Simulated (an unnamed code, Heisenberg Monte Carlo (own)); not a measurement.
# Two sublattices by hand: the ordering temperature of Mn3Pd5

Given the couplings of Mn3Pd5, at what temperature do the two kinds of site order in mean field, and which carries the larger order?

Main program and level: unnamed code; PBEsol; plane-wave spin-polarised DFT, collinear, default PAW files, exchange couplings from one run's states.

In doubt: couplings from runs with rigid moments are approximate, which bears on exchange couplings and what follows from them.

### Step 1. Set-up

The structure is orthorhombic, space group Cmmm (No. 65). The conventional cell has a = 7.169 Å, b = 8.168 Å, c = 4.099 Å, α = 90.00°, β = 90.00°, γ = 90.00°. Nearest to Mn lie 8 Pd at 2.60 to 2.72 Å. Nearest to Mn lie 10 Pd at 2.70 to 2.76 Å. Nearest to Pd lie 8 Pd at 2.72 to 2.85 Å and 4 Mn at 2.75 Å. Nearest to Pd lie 6 Mn at 2.72 to 2.73 Å and 6 Pd at 2.72 to 2.90 Å. Nearest to Pd lie 6 Mn at 2.60 to 2.76 Å and 6 Pd at 2.85 to 2.90 Å. Farther neighbours are not listed.

### Step 2. Given

input.yaml reads:

```yaml
crystal:
  lattice:
    - [3.584562915, -4.08395016, 0.0]
    - [3.584562915, 4.08395016, 0.0]
    - [0.0, 0.0, 4.09911628]
  atoms:
    - { symbol: Mn, position: [0.0, 0.0, 0.0], spin: 3.8 }
    - { symbol: Mn, position: [0.27565858, 0.72434142, 0.5], spin: -3.9 }
    - { symbol: Mn, position: [0.72434142, 0.27565858, 0.5], spin: -3.9 }
    - { symbol: Pd, position: [0.5, 0.5, 0.0] }
    - { symbol: Pd, position: [0.5, 0.0, 0.0] }
    - { symbol: Pd, position: [0.0, 0.5, 0.0] }
    - { symbol: Pd, position: [0.2235008, 0.2235008, 0.5] }
    - { symbol: Pd, position: [0.7764992, 0.7764992, 0.5] }
magnetization:
  spin_polarized: true
kpoints:
  mp_grid: { grid: [8, 8, 12] }
  band_path:
    path:
      - [0.0, 0.0, 0.0]
      - [-0.5, 0.5, 0.0]
      - [-0.4425979041, 0.5574020959, 0.0]
      - [0.4425979041, 0.4425979041, 0.0]
      - [0.0, 0.0, 0.0]
      - [0.0, 0.0, 0.5]
      - [0.4425979041, 0.4425979041, 0.5]
    npoints: 11
hamiltonian:
  xc: pbesol
scf:
  occupations: { method: fermi_dirac, width: 0.1 }
  lower_state_search: "off"
output:
  write_bands: true
  eigenstates:
    nscf_kmesh: { grid: [10, 10, 12] }
    top_band: c136
    exchange_couplings: { magnetic: [{ species: Mn }] }
checkpoint:
  read: ground.run
```

Launch:

```console
$ dft run input.yaml --threads 4 --pin off --max-ram 8192MiB --backend cpu --events-out ev --progress --plain --runs-dir out
```

Numbers of over 12 decimals in the logs are rounded to 6 here.

Log:

```text
[...]
k-point 0 ↑: bands = [... 64 lower, 17.4430, 18.6701, 18.6922, 18.8387, 19.0922, 19.2300, 19.3068, 19.4023, ... 16 higher]
  k-point 1 ↑: bands = [... 64 lower, 17.4210, 18.7036, 18.7451, 18.7776, 18.8481, 19.1794, 19.2827, 19.4160, ... 16 higher]
  k-point 2 ↑: bands = [... 64 lower, 17.4237, 17.9517, 18.7194, 18.8509, 18.9230, 19.1071, 19.2154, 19.2918, ... 16 higher]
  k-point 146 ↓: bands = [... 64 lower, 15.9326, 16.0067, 16.0579, 17.0317, 17.2896, 17.2935, 18.0716, 18.6375, ... 16 higher]
[key lines of the parts left out:]
SCF converged after 2 iterations
Magnetization: -4.1712 μB (65.4144 up, 69.5856 down)
Free energy (F): -46141.010980 eV
Fermi energy:    17.466760 eV
```

Elapsed: 11 min, on 4 threads of Arm Neoverse V1, shared host; peak memory 5.1 GiB; 32 min of CPU time.

No rotation is typed; constrained moments failed or did not fit here, and the run fell back to rigid ones.

This run about the ferrimagnetic state, at rigid moments, gave the couplings below, with E = −Σ J_ij e_i·e_j over ordered pairs of unit vectors. The magnetic atoms fall into two kinds: Mn(A) (Mn1) and Mn(B) (Mn2 and Mn3). For one atom of each kind the table lists the shells whose term z × |J| reaches 3 % of the larger total from either end (a cut chosen so that the result stays within 4 % of the full sum); s is +1 for parallel and −1 for opposed moments in this state.

| from | to | distance (Å) | z | s | J (meV) | z s J (meV) |
| --- | --- | --- | --- | --- | --- | --- |
| Mn(A) | Mn(A) | 4.10 | 2 | +1 | -3.44 | -6.88 |
| Mn(A) | Mn(A) | 5.43 | 4 | +1 | -1.32 | -5.28 |
| Mn(A) | Mn(A) | 7.17 | 2 | +1 | -1.08 | -2.16 |
| Mn(A) | Mn(A) | 8.26 | 4 | +1 | -1.3 | -5.2 |
| Mn(A) | Mn(B) | 3.04 | 4 | -1 | -15.2 | 60.8 |
| Mn(A) | Mn(B) | 4.52 | 8 | -1 | -2.39 | 19.1 |
| Mn(A) | Mn(B) | 7.35 | 8 | -1 | -0.632 | 5.06 |
| Mn(B) | Mn(A) | 3.04 | 2 | -1 | -15.2 | 30.4 |
| Mn(B) | Mn(A) | 4.52 | 4 | -1 | -2.39 | 9.56 |
| Mn(B) | Mn(A) | 7.35 | 4 | -1 | -0.632 | 2.53 |
| Mn(B) | Mn(B) | 3.61 | 2 | +1 | 4.88 | 9.76 |
| Mn(B) | Mn(B) | 3.66 | 1 | +1 | 6.18 | 6.18 |
| Mn(B) | Mn(B) | 4.10 | 2 | +1 | 3.88 | 7.76 |
| Mn(B) | Mn(B) | 5.43 | 4 | +1 | -1.14 | -4.56 |
| Mn(B) | Mn(B) | 5.46 | 4 | +1 | -0.607 | -2.43 |
| Mn(B) | Mn(B) | 6.09 | 2 | +1 | -1.04 | -2.08 |
| Mn(B) | Mn(B) | 6.81 | 8 | +1 | 1.07 | 8.56 |

### Step 3. The molecular fields

Let m_A and m_B be the thermal means along each atom's own direction. Each pair counts twice, so an atom of kind a feels h_a = 2 Σ_b M_ab m_b, with M_ab the sum of z s J from a to the atoms of kind b. For classical unit spins m_a ≈ h_a/(3 k_BT) near the transition, so order sets in where k_BT = (2/3) λ, with λ the largest eigenvalue of M.

| M (meV) | to Mn(A) | to Mn(B) |
| --- | --- | --- |
| from Mn(A) | -19.52 | 84.98 |
| from Mn(B) | 42.49 | 23.19 |

λ = (M_AA + M_BB)/2 + √[((M_AA − M_BB)/2)² + M_AB M_BA] = 1.836 + √[(-21.36)² + 3610] = 65.6 meV, so T = 2 × 65.61 / (3 × 0.08617) = 508 K. The program, with all shells, gives 502 K.

### Step 4. What came out

```json
{
  "largest eigenvalue of M": "65.6 meV",
  "mean-field temperature by hand": "508 K",
  "mean-field temperature of the program": "502 K"
}
```

In words: The 2 × 2 matrix gives a mean-field temperature of 508 K, 1.2 % from the program's value. The eigenvector has m_B/m_A = 1.0: just below the transition both kinds order alike. With fluctuations the other estimates are 326 K by Tyablikov, 338 K by Monte Carlo (own code), smoothed heat-capacity peak and 374 K by its susceptibility peak.

**Limits.** On simple test lattices, Monte Carlo cells of this size put the heat-capacity peak about 5 % under the transition. This exercise is set only for crystals whose listed pairs give the program's mean-field value within 4 %, so that agreement is no test of the method. Temperatures are for classical spins of fixed length. Couplings at rigid moments can miss size and sign. The cell is a computed entry of a database, at its computed volume; whether it is the phase that this substance takes at low temperature was not checked, so the results belong to this structure alone. The program's own search for lower states was off in the run that this rests on.

[Logs and program files are shortened in this print: banners, set-up blocks, solver, clock and traceback lines can be left out without a mark of their own.]

[Logs are printed without paths, hosts, clocks, repeated set-up lines and the standing remarks that a program may print on its own settings, such as how far it seeks lower states.]

[Hosts, paths, dates, database ids (printed as entryN), source tags and the programs' standing remarks are cut or masked in the printed files.]

[Where a cell is said to come from a database of computed structures, the database is the Materials Project.]
